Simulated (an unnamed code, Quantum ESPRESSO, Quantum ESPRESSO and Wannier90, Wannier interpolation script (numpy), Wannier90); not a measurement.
# CdAu: spin Hall conductivity from Wannier functions

Aim: the intrinsic spin Hall conductivity of CdAu and its change with filling.

Calculated with Quantum ESPRESSO and Wannier90; PBE, plane waves, spinors with spin–orbit coupling; Wannier interpolation.

Report form: the programs' logs are mostly left out.

**1. The structure**

Symmetry: Pm-3m, No. 221, cubic system. Conventional cell: a = 3.320 Å, b = 3.320 Å, c = 3.320 Å, α = 90.00°, β = 90.00°, γ = 90.00°. Nearest to Cd lie 8 Au at 2.88 Å. Au has 8 Cd at 2.88 Å nearest. Farther neighbours are not listed.

As a file:

```cif
data_structure
_symmetry_space_group_name_H-M 'P 1'
_symmetry_Int_Tables_number 1
_cell_length_a 3.3200
_cell_length_b 3.3200
_cell_length_c 3.3200
_cell_angle_alpha 90.000
_cell_angle_beta 90.000
_cell_angle_gamma 90.000
_cell_volume 36.59
loop_
_atom_site_label
_atom_site_type_symbol
_atom_site_fract_x
_atom_site_fract_y
_atom_site_fract_z
_atom_site_occupancy
Cd1 Cd 0.50000 0.50000 0.50000 1
Au2 Au 0.00000 0.00000 0.00000 1
```

The cell is taken from the Crystallography Open Database. 

**2. Self-consistent run**

A spin Hall current needs spin–orbit coupling here, so the states are spinors from the start. The run fixes the density and the energy scale for the windows of the Wannier step.

Contents of scf.in:

```
&control
  calculation = 'scf', prefix = 'w', outdir = './tmp', pseudo_dir = './pseudo'
/
&system
  ibrav = 0, nat = 2, ntyp = 2
  ecutwfc = 87
  occupations = 'smearing', smearing = 'fd', degauss = 0.003675
  nbnd = 55
  noncolin = .true., lspinorb = .true.
/
&electrons
  conv_thr = 1e-09, mixing_beta = 0.4, mixing_mode = 'plain', electron_maxstep = 100
/
CELL_PARAMETERS angstrom
 3.32000000 0.00000000 0.00000000
 0.00000000 3.32000000 0.00000000
 0.00000000 0.00000000 3.32000000
ATOMIC_SPECIES
 Cd 1.0 Cd.upf
 Au 1.0 Au.upf
ATOMIC_POSITIONS crystal
 Cd 0.50000000 0.50000000 0.50000000
 Au 0.00000000 0.00000000 0.00000000
K_POINTS automatic
 6 6 6 0 0 0
```

Launch:

```sh
OMP_NUM_THREADS=1 mpirun -n 2 pw.x -nk 2 -in scf.in > scf.out
```

The job ended after 59 s (2 MPI ranks of Arm Neoverse V1, shared host).

Read from the output:

- Fermi energy: 18.71 eV

The run, held to time reversal, converged; its Fermi energy lies at 18.71 eV on this program's zero.

**3. Reference path**

A path that lies mostly off the mesh serves as the test of the interpolation.

Contents of bands.in:

```
&control
  calculation = 'bands', prefix = 'w', outdir = './tmp', pseudo_dir = './pseudo', verbosity = 'low'
/
&system
  ibrav = 0, nat = 2, ntyp = 2
  ecutwfc = 87
  occupations = 'smearing', smearing = 'fd', degauss = 0.003675
  nbnd = 55
  noncolin = .true., lspinorb = .true.
/
&electrons
  conv_thr = 1e-09, mixing_beta = 0.4, mixing_mode = 'plain', electron_maxstep = 100, diago_full_acc = .true.
/
CELL_PARAMETERS angstrom
 3.32000000 0.00000000 0.00000000
 0.00000000 3.32000000 0.00000000
 0.00000000 0.00000000 3.32000000
ATOMIC_SPECIES
 Cd 1.0 Cd.upf
 Au 1.0 Au.upf
ATOMIC_POSITIONS crystal
 Cd 0.50000000 0.50000000 0.50000000
 Au 0.00000000 0.00000000 0.00000000
K_POINTS crystal_b
6
 0.00000000 0.00000000 0.00000000 10
 0.00000000 0.50000000 0.00000000 10
 0.50000000 0.50000000 0.00000000 10
 0.00000000 0.00000000 0.00000000 10
 0.50000000 0.50000000 0.50000000 10
 0.00000000 0.50000000 0.00000000 10
```

Launch:

```sh
OMP_NUM_THREADS=1 mpirun -n 2 pw.x -nk 2 -in bands.in > bands.out
```

Wall time 2 min (2 MPI ranks).

**4. States on the Wannier mesh**

This interface needs every point of a uniform mesh, without symmetry, and many empty states for the outer window.

Contents of nscf.in:

```
&control
  calculation = 'nscf', prefix = 'w', outdir = './tmp', pseudo_dir = './pseudo', verbosity = 'low'
/
&system
  ibrav = 0, nat = 2, ntyp = 2
  ecutwfc = 87
  occupations = 'smearing', smearing = 'fd', degauss = 0.003675
  nbnd = 90
  noncolin = .true., lspinorb = .true.
  nosym = .true., noinv = .true.
/
&electrons
  conv_thr = 1e-09, mixing_beta = 0.4, mixing_mode = 'plain', electron_maxstep = 100, diago_full_acc = .true.
/
CELL_PARAMETERS angstrom
 3.32000000 0.00000000 0.00000000
 0.00000000 3.32000000 0.00000000
 0.00000000 0.00000000 3.32000000
ATOMIC_SPECIES
 Cd 1.0 Cd.upf
 Au 1.0 Au.upf
ATOMIC_POSITIONS crystal
 Cd 0.50000000 0.50000000 0.50000000
 Au 0.00000000 0.00000000 0.00000000
K_POINTS crystal
64
 0.0000000000 0.0000000000 0.0000000000 0.01562500
 0.0000000000 0.0000000000 0.2500000000 0.01562500
 0.0000000000 0.0000000000 0.5000000000 0.01562500
 ... (the rest of the uniform mesh)
```

Launch:

```sh
OMP_NUM_THREADS=1 mpirun -n 2 pw.x -nk 2 -in nscf.in > nscf.out
```

Run time: 5.8 min. Hardware: 2 MPI ranks; 12 min of CPU time.

**5. Overlaps, projections and spin matrices**

Overlaps between neighbouring points give spreads and the position operator; the spin matrices serve the spin current.

Contents of pw2wan.in:

```
&inputpp
  outdir = './tmp', prefix = 'w', seedname = 'w'
  write_mmn = .true., write_amn = .true., write_spn = .true., spn_formatted = .true.
/
```

Launch:

```sh
OMP_NUM_THREADS=1 mpirun -n 2 pw2wannier90.x -in pw2wan.in > pw2wannier90.out
```

It took 59 s on 2 MPI ranks.

**6. A changed input**

This run tests a mistake that is easy to make.

Contents of w.win:

```
num_wann = 36
num_bands = 74
exclude_bands = 1-16
dis_win_max = 53.61
dis_froz_max = 21.71
dis_num_iter = 200
dis_conv_tol = 1e-7
dis_mix_ratio = 0.8
num_iter = 200
conv_tol = 1e-6
conv_window = 4
num_print_cycles = 50
guiding_centres = true
spinors = true
spn_formatted = true
write_u_matrices = true
dis_froz_maximum = 20
begin projections
f=0.500000,0.500000,0.500000:s;p;d
f=0.000000,0.000000,0.000000:s;p;d
end projections
begin unit_cell_cart
ang
 3.32000000 0.00000000 0.00000000
 0.00000000 3.32000000 0.00000000
 0.00000000 0.00000000 3.32000000
end unit_cell_cart
begin atoms_frac
Cd 0.50000000 0.50000000 0.50000000
Au 0.00000000 0.00000000 0.00000000
end atoms_frac
mp_grid = 4 4 4
begin kpoints
 0.0000000000 0.0000000000 0.0000000000
 0.0000000000 0.0000000000 0.2500000000
 0.0000000000 0.0000000000 0.5000000000
 ... (the rest of the uniform mesh)
end kpoints
```

Launch:

```sh
OMP_NUM_THREADS=1 wannier90.x w > wannier90_bad.out
```

The program refused the input before any cycle.

The program's message: “Unrecognised keyword(s) in input file, see also output file”

A key was misspelt on purpose.

Wannier90 stops at any keyword that it doesn't know. The line has to be spelt as in its list of keywords or removed.

**7. Wannier90**

Wannier90 first disentangles the subspace, then fixes the gauge.

Changes to w.win since step 6:

```diff
@@ -16,3 +16,2 @@
 write_u_matrices = true
-dis_froz_maximum = 20
 begin projections
```

Launch:

```sh
OMP_NUM_THREADS=1 mpirun -n 2 wannier90.x w > wannier90.out
```

Read from the output:

```yaml
gauge_invariant_spread: 26.36 Å²
diagonal_spread: 0.005537 Å²
off_diagonal_spread: 6.184 Å²
total_spread: 32.55 Å²
```

**8. Check of the interpolation**

Before any sum the model is held against the path.

Contents of w.win:

```
(the same file with)
geninterp = true
```

Launch:

```sh
OMP_NUM_THREADS=1 postw90.x w > geninterp.out
```

Wannier model against the run's bands. Electronic bands along the path, in eV, zero at the Fermi level; # counts the bands kept:

```tsv
point	#7	#8	#9	#10	#11	#12	#13	#14
Γ	-3.78	-3.78	-3.12	-3.12	4.54	4.54	6.06	6.06
halfway	-4.06	-4.06	-3.48	-3.48	0.37	0.37	7.21	7.21
X	-4.40	-4.40	-3.69	-3.69	-2.56	-2.56	11.57	11.57
halfway	-3.71	-3.71	-3.09	-3.09	-2.41	-2.41	5.12	5.12
M	-3.04	-3.04	-2.03	-2.03	-1.60	-1.60	0.40	0.40
halfway	-4.01	-4.01	-3.58	-3.58	1.50	1.50	1.99	1.99
Γ	-3.78	-3.78	-3.12	-3.12	4.54	4.54	6.06	6.06
halfway	-3.88	-3.88	-3.67	-3.67	2.42	2.42	3.00	3.00
R	-3.22	-3.22	1.87	1.87	2.23	2.23	2.87	2.87
halfway	-3.67	-3.67	-1.86	-1.86	-1.34	-1.34	4.94	4.94
X	-4.40	-4.40	-3.69	-3.69	-2.56	-2.56	11.57	11.57
```

The same for DFT:

```tsv
point	#7	#8	#9	#10	#11	#12	#13	#14
Γ	-3.78	-3.78	-3.12	-3.12	3.73	3.73	5.15	5.15
X	-4.40	-4.40	-3.69	-3.69	-2.56	-2.56	9.47	9.47
M	-3.04	-3.04	-2.03	-2.03	-1.60	-1.60	0.40	0.40
Γ	-3.78	-3.78	-3.12	-3.12	3.73	3.73	5.15	5.15
R	-3.22	-3.22	1.87	1.87	2.23	2.23	2.87	2.87
X	-4.40	-4.40	-3.69	-3.69	-2.56	-2.56	9.47	9.47
```

Read from the output:

- miss along the path near the Fermi energy, r.m.s.: 0.0939 eV
- miss along the path near the Fermi energy, largest: 0.1955 eV

**9. Sums over the zone**

Now the model is summed over the zone. Several meshes show the convergence; the finer ones use the symmetry of the state to skip equivalent points.

A script takes Wannier90's subspace and gauge as they are, with no iterations of its own, and reads the exact spin matrices. Pairs of states closer than 0.02 eV are damped in the spin and orbital sums (the key broadening serves the optics alone). Meshes are rounded to multiples of the Wannier mesh, and the results are averaged over the point group, which imposes its zeros and equalities. The key l_leaves_out drops the listed p shells from the orbital operator. 

Contents of berry.in:

```
seed = w
model = wannier90
reduce_mesh = true
fermi_energy = 18.71194
temperature = 100
threads = 2
electrons = 23
meshes = 24 24 24  52 52 52  76 76 76
outer_window = 8.65 53.61
frozen_window = 8.65 21.71
l_leaves_out = 2 5  # p shells of the metals
broadening = 0.05
```

Launch:

```sh
python berry.py berry.in
```

Wall time 52 s (2 threads); peak memory 0.36 GiB.

The model misses the run's bands near the Fermi energy by more than 50 meV r.m.s. or 400 meV, so its sums are not taken as properties.

Read from the output:

```yaml
least_singular_value_of_the_projections: 0.2167
miss_along_the_path_near_the_fermi_energy_r_m_s: 0.0939 eV
miss_along_the_path_near_the_fermi_energy_largest: 0.1955 eV
```

**10. Spin Hall conductivity by postw90**

postw90 gives one component by its own formula, as a check of size and sign.

Contents of w.win:

```
(the same file with)
berry = true
berry_task = shc
shc_method = qiao
berry_kmesh = 12 12 12
shc_alpha = 1
shc_beta = 2
shc_gamma = 3
kubo_adpt_smr = false
kubo_smr_fixed_en_width = 0.1
fermi_energy_min = 17.7119
fermi_energy_max = 19.7119
fermi_energy_step = 0.1
```

Launch:

```sh
OMP_NUM_THREADS=1 mpirun -n 2 postw90.x w > shc.out
```

T = 0 K, mesh [12, 12, 12]. The spin Hall conductivity, z:xy by shift of the Fermi energy, zero at the Fermi energy typed for the model:

```tsv
shift of the Fermi energy (eV)	spin Hall conductivity, z:xy ((hbar/e) S/cm)
-1.000	468
-0.900	448
-0.800	443
-0.700	264
-0.600	182
-0.500	271
-0.400	270
-0.300	259
-0.200	228
-0.100	147
0.000	132
0.100	154
0.200	32.9
0.300	334
0.400	327
0.500	399
0.600	397
0.700	1352
0.800	1348
0.900	-155
1.000	-180
```

The scan is centred on the Fermi energy typed for the model. At zero temperature and on this coarse mesh it is a rough check.

**11. Results**

- Hall conductivities: none obtained

What this shows: No Hall value is taken from this chain: the model missed its limits, as told above.

[Logs and program files are shortened in this print: banners, set-up blocks, solver, clock and traceback lines can be left out without a mark of their own.]

[Logs are printed without paths, hosts, clocks, repeated set-up lines and the standing remarks that a program may print on its own settings, such as how far it seeks lower states.]

[Hosts, paths, dates, database ids (printed as entryN), source tags and the programs' standing remarks are cut or masked in the printed files.]

[Where a cell is said to come from a database of computed structures, the database is the Materials Project.]

[Lattice constants of own cells that a recipe calls measured were typed without a cited source.]

[This study's Quantum ESPRESSO runs used version 7.5.]
